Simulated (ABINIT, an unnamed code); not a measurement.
# Excitons of MgH2 (P4_2/mnm) on ever denser meshes, part 3 of 3

Aim: follow the lowest exciton of MgH2 (P4_2/mnm) as the mesh is refined.

ABINIT 10.8.3 and the unnamed code; PBE and many-body steps on it, plane waves. Known limits of the many-body steps: not at the basis limit; coarse k mesh; bindings not settled in the k mesh.

So far. Step 8 (Dielectric constant by perturbation theory): The field response gives a mean ε∞ of 3.97, which the model screening below takes as its input. Step 10 (Empty states on the mesh, 4×4×6 mesh, 30 bands): On this mesh the gap is 3.948 eV.

### 11. Denser, shifted k mesh (4×4×6)

This step: Bethe-Salpeter equation on PBE with a scissors shift, plane waves, norm-conserving pseudopotentials.

File run.abi:

```
acell 3*1.0 Angstrom
rprim 
  4.516800000000 0.000000000000 0.000000000000
  0.000000000000 4.516800000000 0.000000000000
  0.000000000000 0.000000000000 3.020500000000
ntypat 2
znucl 12 1
natom 6
typat 1 1 2 2 2 2
xred 
  0.000000000000 0.000000000000 0.000000000000
  0.500000000000 0.500000000000 0.500000000000
  0.306000000000 0.306000000000 0.000000000000
  0.194000000000 0.806000000000 0.500000000000
  0.694000000000 0.694000000000 0.000000000000
  0.806000000000 0.194000000000 0.500000000000
pp_dirpath "pseudos"
pseudos "Mg.upf, H.upf"
ecut 38
ngkpt 4 4 6
nshiftk 1
shiftk 0.11 0.21 0.31
kptopt 3
chksymbreak 0
istwfk *1
occopt 1
irdwfk 1
optdriver 99
bs_calctype 1
mbpt_sciss 1.973 eV
bs_loband 9
nband 18
bs_exchange_term 1
bs_coulomb_term 21
bs_coupling 0
bs_algorithm 2
bs_freq_mesh 0 13 0.1 eV
zcut 0.15 eV
ecuteps 3
ecutwfn 19
inclvkb 2
mdf_epsinf 3.97
irdden 1
bs_haydock_niter 300
bs_haydock_tol -0.02 0
indata_prefix "in"
outdata_prefix "out"
tmpdata_prefix "tmp"
```

Started as:

```sh
OMP_NUM_THREADS=1 mpirun -n 4 abinit run.abi > log
```

Numbers of over 12 decimals in the logs are rounded to 6 here.

The log of the run:

```text
.Version 10.8.3 of ABINIT. v10.8.2 released Aug 2026.

 Symmetries : space group P4_2/m n m (#136); Bravais tP (primitive tetrag.)
[... echo of the input left out ...]
== DATASET  1 ==================================================================
-   mpi_nproc: 4, omp_nthreads: 1 (-1 if OMP is not activated)

--- !DatasetInfo
iteration_state: {dtset: 1, }
dimensions: {natom: 6, nkpt: 96, mband: 18, nsppol: 1, nspinor: 1, nspden: 1, mpw: 1663, }
cutoff_energies: {ecut:  19.0, pawecutdg:  -1.0, }
[...]
0.1000   3.9019   0.0021   3.2307   0.0009   3.7267   0.0017
   0.2000   3.9040   0.0043   3.2316   0.0019   3.7284   0.0034
[...]
0.8000   3.9473   0.0176   3.2503   0.0076   3.7623   0.0138
   0.9000   3.9598   0.0200   3.2557   0.0086   3.7721   0.0156

== END DATASET(S) ==============================================================
================================================================================

 -outvars: echo values of variables after computation  --------
           etotal      0.0000000000E+00
            nband          18
             nkpt          96
          spgroup         136
 [... the other variables as echoed above ...]

 Calculation completed.
```

This step gave:

```
direct gap of the transition levels : 6.698 eV
transitions in the window           : 2304
Coulomb term of one mesh cell       : 0.5701 eV
```

Mean over the three Cartesian directions of q; broadening 0.15 eV; transition window only. Limits: finite bands, cutoff and mesh; exciton not shown settled in the k mesh. Table of ε₂ by photon energy; read off at these points:

```
photon energy (eV)      BSE  no electron-hole interaction  Kohn-Sham, no shift
              0.00        0                             0                    0
              0.50  0.00847                       0.00467               0.0108
              1.00   0.0175                       0.00957               0.0225
              1.50   0.0278                        0.0149               0.0363
              2.00   0.0402                        0.0210               0.0538
              2.50   0.0561                        0.0283               0.0781
              3.00   0.0779                        0.0373                0.115
              3.50    0.110                        0.0491                0.179
              4.00    0.160                        0.0651                0.315
              4.50    0.251                        0.0885                0.812
              5.00    0.443                         0.125                 3.95
              5.50     1.02                         0.190                 6.56
              6.00     5.64                         0.333                 12.3
              6.10     9.31                         0.384                 12.8
              6.50     15.2                         0.884                 8.22
              6.90     17.1                          3.59                 5.83
              7.00     16.1                          4.07                 5.36
              7.50     5.92                          6.79                 5.54
              8.00     3.62                          12.6                 3.96
              8.10     3.40                          12.7                 3.73
              8.50     3.00                          8.00                 2.78
              9.00     2.30                          5.28                 2.28
              9.50     1.62                          5.41                 1.86
             10.00     1.20                          3.89                 1.62
             10.50    0.988                          2.73                 1.12
             11.00    0.951                          2.27                0.984
             11.50    0.672                          1.88                0.684
             12.00    0.497                          1.59                0.494
             12.50    0.427                          1.12                0.325
             13.00    0.282                         0.969                0.236
```

### 12. Empty states on the mesh, 6×6×8 mesh, 30 bands

This step: DFT, PBE, plane waves, norm-conserving pseudopotentials.

run.abi: that of step 11 with these lines changed.

```diff
@@ -19,3 +19,3 @@
 ecut 38
-ngkpt 4 4 6
+ngkpt 6 6 8
 nshiftk 1
@@ -24,23 +24,10 @@
 chksymbreak 0
+iscf -2
+irdden 1
 istwfk *1
-occopt 1
-irdwfk 1
-optdriver 99
-bs_calctype 1
-mbpt_sciss 1.973 eV
-bs_loband 9
-nband 18
-bs_exchange_term 1
-bs_coulomb_term 21
-bs_coupling 0
-bs_algorithm 2
-bs_freq_mesh 0 13 0.1 eV
-zcut 0.15 eV
-ecuteps 3
-ecutwfn 19
-inclvkb 2
-mdf_epsinf 3.97
-irdden 1
-bs_haydock_niter 300
-bs_haydock_tol -0.02 0
+nband 30
+nbdbuf 4
+tolwfr 1e-09
+nstep 60
+prtvol 0
 indata_prefix "in"
```

The log of the run:

```text
.Version 10.8.3 of ABINIT. v10.8.2 released Aug 2026.

 Symmetries : space group P4_2/m n m (#136); Bravais tP (primitive tetrag.)
[... echo of the input left out ...]
== DATASET  1 ==================================================================
-   mpi_nproc: 4, omp_nthreads: 1 (-1 if OMP is not activated)

--- !DatasetInfo
iteration_state: {dtset: 1, }
dimensions: {natom: 6, nkpt: 288, mband: 30, nsppol: 1, nspinor: 1, nspden: 1, mpw: 4679, }
cutoff_energies: {ecut:  38.0, pawecutdg:  -1.0, }
[...]
-0.21803   -0.03785   -0.03558    0.00043    0.19342    0.20426    0.34807    0.35259
   0.40741    0.42368    0.49130    0.54672    0.54802    0.60222    0.63756    0.64271
   0.65525    0.73830    0.76322    0.81396    0.83273    0.83722
 prteigrs : prtvol=0 or 1, do not print more k-points.

== END DATASET(S) ==============================================================
================================================================================

 -outvars: echo values of variables after computation  --------
            nband          30
             nkpt         288
          spgroup         136
 [... the other variables as echoed above ...]

 Calculation completed.
```

This step gave:

```yaml
gap: 3.790 eV
k_of_the_valence_top: 0.185, -0.1317, -0.0862
k_of_the_conduction_bottom: 0.3517, 0.3683, -0.4612
least_direct_gap: 4.609 eV
k_points_computed: 288
lowest_point_of_the_top_converged_band_above_the_valence_top: 16.06 eV
```

On this mesh the gap is 3.790 eV.

### 13. Denser, shifted k mesh (6×6×8)

This step: Bethe-Salpeter equation on PBE with a scissors shift, plane waves, norm-conserving pseudopotentials.

run.abi: that of step 12 with these lines changed.

```diff
@@ -24,10 +24,23 @@
 chksymbreak 0
-iscf -2
+istwfk *1
+occopt 1
+irdwfk 1
+optdriver 99
+bs_calctype 1
+mbpt_sciss 1.973 eV
+bs_loband 9
+nband 18
+bs_exchange_term 1
+bs_coulomb_term 21
+bs_coupling 0
+bs_algorithm 2
+bs_freq_mesh 0 13 0.1 eV
+zcut 0.15 eV
+ecuteps 3
+ecutwfn 19
+inclvkb 2
+mdf_epsinf 3.97
 irdden 1
-istwfk *1
-nband 30
-nbdbuf 4
-tolwfr 1e-09
-nstep 60
-prtvol 0
+bs_haydock_niter 300
+bs_haydock_tol -0.02 0
 indata_prefix "in"
```

The log of the run:

```text
.Version 10.8.3 of ABINIT. v10.8.2 released Aug 2026.

 Symmetries : space group P4_2/m n m (#136); Bravais tP (primitive tetrag.)
[... echo of the input left out ...]
== DATASET  1 ==================================================================
-   mpi_nproc: 4, omp_nthreads: 1 (-1 if OMP is not activated)

--- !DatasetInfo
iteration_state: {dtset: 1, }
dimensions: {natom: 6, nkpt: 288, mband: 18, nsppol: 1, nspinor: 1, nspden: 1, mpw: 1662, }
cutoff_energies: {ecut:  19.0, pawecutdg:  -1.0, }
[...]
0.1000   3.8961   0.0021   3.2263   0.0009   3.7195   0.0017
   0.2000   3.8983   0.0043   3.2273   0.0019   3.7212   0.0033
[...]
0.8000   3.9414   0.0176   3.2460   0.0076   3.7550   0.0137
   0.9000   3.9539   0.0200   3.2513   0.0085   3.7647   0.0155

== END DATASET(S) ==============================================================
================================================================================

 -outvars: echo values of variables after computation  --------
           etotal      0.0000000000E+00
            nband          18
             nkpt         288
          spgroup         136
 [... the other variables as echoed above ...]

 Calculation completed.
```

Numbers from this step:

```
direct gap of the transition levels : 6.582 eV
transitions in the window           : 6912
Coulomb term of one mesh cell       : 0.3953 eV
```

### 14. Negative scissors

run.abi: that of step 13 with these lines changed.

```diff
@@ -19,6 +19,6 @@
 ecut 38
-ngkpt 6 6 8
+ngkpt 4 4 4
 nshiftk 1
-shiftk 0.11 0.21 0.31
-kptopt 3
+shiftk 0 0 0
+kptopt 1
 chksymbreak 0
@@ -29,18 +29,15 @@
 bs_calctype 1
-mbpt_sciss 1.973 eV
-bs_loband 9
-nband 18
+mbpt_sciss -3.0 eV
+bs_loband 10
+nband 15
 bs_exchange_term 1
-bs_coulomb_term 21
+bs_coulomb_term 11
 bs_coupling 0
-bs_algorithm 2
-bs_freq_mesh 0 13 0.1 eV
+bs_algorithm 1
+bs_freq_mesh 0 5 0.05 eV
 zcut 0.15 eV
-ecuteps 3
+ecuteps 4
 ecutwfn 19
 inclvkb 2
-mdf_epsinf 3.97
-irdden 1
-bs_haydock_niter 300
-bs_haydock_tol -0.02 0
+irdscr 1
 indata_prefix "in"
```

The log of the run:

```text
.Version 10.8.3 of ABINIT. v10.8.2 released Aug 2026.

 Symmetries : space group P4_2/m n m (#136); Bravais tP (primitive tetrag.)
[... echo of the input left out ...]
== DATASET  1 ==================================================================
-   mpi_nproc: 4, omp_nthreads: 1 (-1 if OMP is not activated)

--- !DatasetInfo
iteration_state: {dtset: 1, }
dimensions: {natom: 6, nkpt: 18, mband: 15, nsppol: 1, nspinor: 1, nspden: 1, mpw: 1663, }
cutoff_energies: {ecut:  19.0, pawecutdg:  -1.0, }
electrons: {nelect:   2.40000000E+01, charge:   0.00000000E+00, occopt:   1.00000000E+00, tsmear:   1.00000000E-02, }

 Exciton: Calculation of dielectric properties by solving the Bethe-Salpeter equation
 in frequency domain and reciprocal space on a transitions basis set.
 Based on a program developed by L. Reining, V. Olevano, F. Sottile,
 S. Albrecht, and G. Onida. Incorporated in ABINIT by M. Giantomassi.

.Using double precision arithmetic ; gwpc =  8

[... cell and pseudopotentials left out ...]
--------------------------------------------------------------------------------

 ==== K-mesh for the wavefunctions ====
 Number of points in the irreducible wedge :    18
[... list of points left out ...]
 Together with 16 symmetry operations and time-reversal symmetry
 yields    64 points in the full Brillouin Zone.

 ==== Q-mesh for the screening function ====
 Number of points in the irreducible wedge :    18
[... list of points left out ...]
 Together with 16 symmetry operations and time-reversal symmetry
 yields    64 points in the full Brillouin Zone.

 vcoul_init : cutoff-mode = AUXILIARY_FUNCTION
 q-points for optical limit:   1
     1)      0.000010    0.000020    0.000030
 setmesh: FFT mesh size selected  =    30x   30x   20
[...]
average of density, n =  0.057499
 r_s =    1.6072
 omega_plasma =   23.1306 [eV]

. Writing resonant excitonic Hamiltonian on file out_BSR; file size=   0.00 [Gb].
 Direct diagonalization of the resonant excitonic Hamiltonian, Matrix size= 576
. Using LAPACK sequential version.
 Excitonic eigenvalues in eV up to n=   32
   0.95574   0.99005   1.02745   1.03507   1.05616   1.07129   1.08814   1.09516
   1.15228   1.15620   1.15871   1.16192   1.22263   1.23315   1.23580   1.24164
   1.43052   1.44372   1.56151   1.56378   1.57054   1.57366   1.57802   1.58313
   1.58403   1.59052   1.59313   1.59607   1.59751   1.61029   1.61749   1.62059

 First excitonic eigenvalue=    0.96 [eV]
 Last  excitonic eigenvalue=   11.28 [eV]

 GW  direct gap       1.67  0.00 [eV]
 EXC direct gap       0.96  0.00 [eV]
 EXC binding energy   0.71  0.00 [eV]

 Excitonic eigenvalues up to the GW energy gap [eV]
  1 (  0.96  0.00)
  2 (  0.99  0.00)
  3 (  1.03  0.00)
[...]
34 (  1.63  0.00)
 35 (  1.64  0.00)

 Macroscopic dielectric function:
 omega [eV] <KS_RPA_nlf>  <GW_RPA_nlf>  <BSE>
   0.0000   3.2973   0.0000   5.5281   0.0000   8.4495   0.0000
   0.0500   3.2974   0.0009   5.5295   0.0086   8.4565   0.0446
   0.1000   3.2979   0.0018   5.5338   0.0172   8.4776   0.0900
[...]
0.4000   3.3071   0.0074   5.6205   0.0726   8.9378   0.4399
   0.4500   3.3097   0.0083   5.6459   0.0830   9.0829   0.5274

 Writing KS-RPA macroscopic dielectric function without local fields to file: out_RPA_NLF_MDF
 Writing GW-RPA macroscopic dielectric function without local fields to file: out_GW_NLF_MDF
 Writing EXC Macroscopic dielectric function to file: out_EXC_MDF

== END DATASET(S) ==============================================================
================================================================================

 -outvars: echo values of variables after computation  --------
           etotal      0.0000000000E+00
            nband          15
             nkpt          18
          spgroup         136
 [... the other variables as echoed above ...]

 Calculation completed.
```

The run ended normally, though the input holds a fault or crude settings.

The fault put into this input: negative scissors.

### 15. The runs together

```
                           run   mesh  transitions  broadening (eV)  direct gap (eV)  lowest state (eV)  binding (eV)  mesh cell's term (eV)  tallest peak (eV)  height
                      excitons  4×4×4         1536             0.15            6.638              5.919         0.719                  0.708               6.80    24.9
    triplet (no exchange term)  4×4×4         1024             0.15            6.638              5.836         0.802                  0.708                  -       -
           beyond Tamm-Dancoff  4×4×4         1024             0.15            6.638              5.920         0.718                  0.708               6.90    23.0
               model screening  4×4×4         1536             0.15            6.638                  -             -                  0.653               7.00    25.7
denser, shifted k mesh (4×4×6)  4×4×6         2304             0.15            6.698                  -             -                  0.570               6.90    17.1
denser, shifted k mesh (6×6×8)  6×6×8         6912             0.15            6.582                  -             -                  0.395               6.50    17.1
```

### 16. Summary of results

```yaml
excitons: lowest state 5.919 eV (not settled in the k mesh)
triplet_no_exchange_term: lowest state 5.836 eV (not settled in the k mesh)
beyond_tamm_dancoff: lowest state 5.920 eV (not settled in the k mesh)
model_screening: tallest peak 7.0 eV
denser_shifted_k_mesh_4x4x6: tallest peak 6.9 eV
denser_shifted_k_mesh_6x6x8: tallest peak 6.5 eV
```

**Reading.** On the 4×4×4 mesh the lowest exciton lies at 5.919 eV, 0.719 eV below the direct gap; one cell of the mesh carries a screened Coulomb term of 0.71 eV by a cubic estimate, rough for this lattice, so this binding is not shown settled. Triplet (no exchange term), against «excitons (4×4×4)»: the lowest state moves by −0.083 eV (keys changed: nband, bs_exchange_term and bs_freq_mesh). Triplets are dark. Beyond Tamm-Dancoff, against «excitons (4×4×4)»: the lowest state stays within 0.01 eV (keys changed: nband, bs_coupling and bs_freq_mesh). Model screening, against «excitons (4×4×4)»: the tallest peak goes from 6.80 eV to 7.00 eV (keys changed: bs_coulomb_term, bs_algorithm, irdscr, mdf_epsinf, irdden, bs_haydock_niter and bs_haydock_tol). Denser, shifted k mesh (4×4×6), against «model screening (4×4×4)»: the tallest peak goes from 7.00 eV to 6.90 eV (keys changed: ngkpt, shiftk, kptopt and ecuteps). Denser, shifted k mesh (6×6×8), against «denser, shifted k mesh (4×4×6)»: the tallest peak goes from 6.90 eV to 6.50 eV (keys changed: ngkpt). For «beyond Tamm-Dancoff» the program prints the energy to 0.01 eV alone, so further digits and smaller shifts mean nothing. A rigid shift treats all transitions alike. In the G0W0 table the openings from the upper filled bands to the empty bands at the same k run from +1.62 to +2.14 eV (median +2.01), where the shift is +1.97 eV, so peaks stand off by such differences. Lines within a few meV of each other can be one level split by numerical noise, or distinct levels. Screening is static and electronic alone, and only transitions inside the band window count. The 4×4×4 mesh is coarse for this cell, which bears on the long-range parts of exchange and screening.

[Paths, hosts, dates, memory and timing lines, banners, echoed tables and standing remarks are left out of the program output.]

[Logs are printed without paths, hosts, clocks, repeated set-up lines and the standing remarks that a program may print on its own settings, such as how far it seeks lower states.]

[Runs of the session that timed out or met a known fault of the program may be left out.]

[Hosts, paths, dates, database ids (printed as entryN), source tags and the programs' standing remarks are cut or masked in the printed files.]

[G0W0 gaps are taken among the corrected bands and points alone; a level outside them can change the order at an edge.]

[Where the unnamed code stands beside ABINIT at settings called matched, ABINIT's density can come from a denser mesh and the files from another edition; pairs whose starting gaps differed by over 0.03 eV were left out, so agreement reads better than it is.]
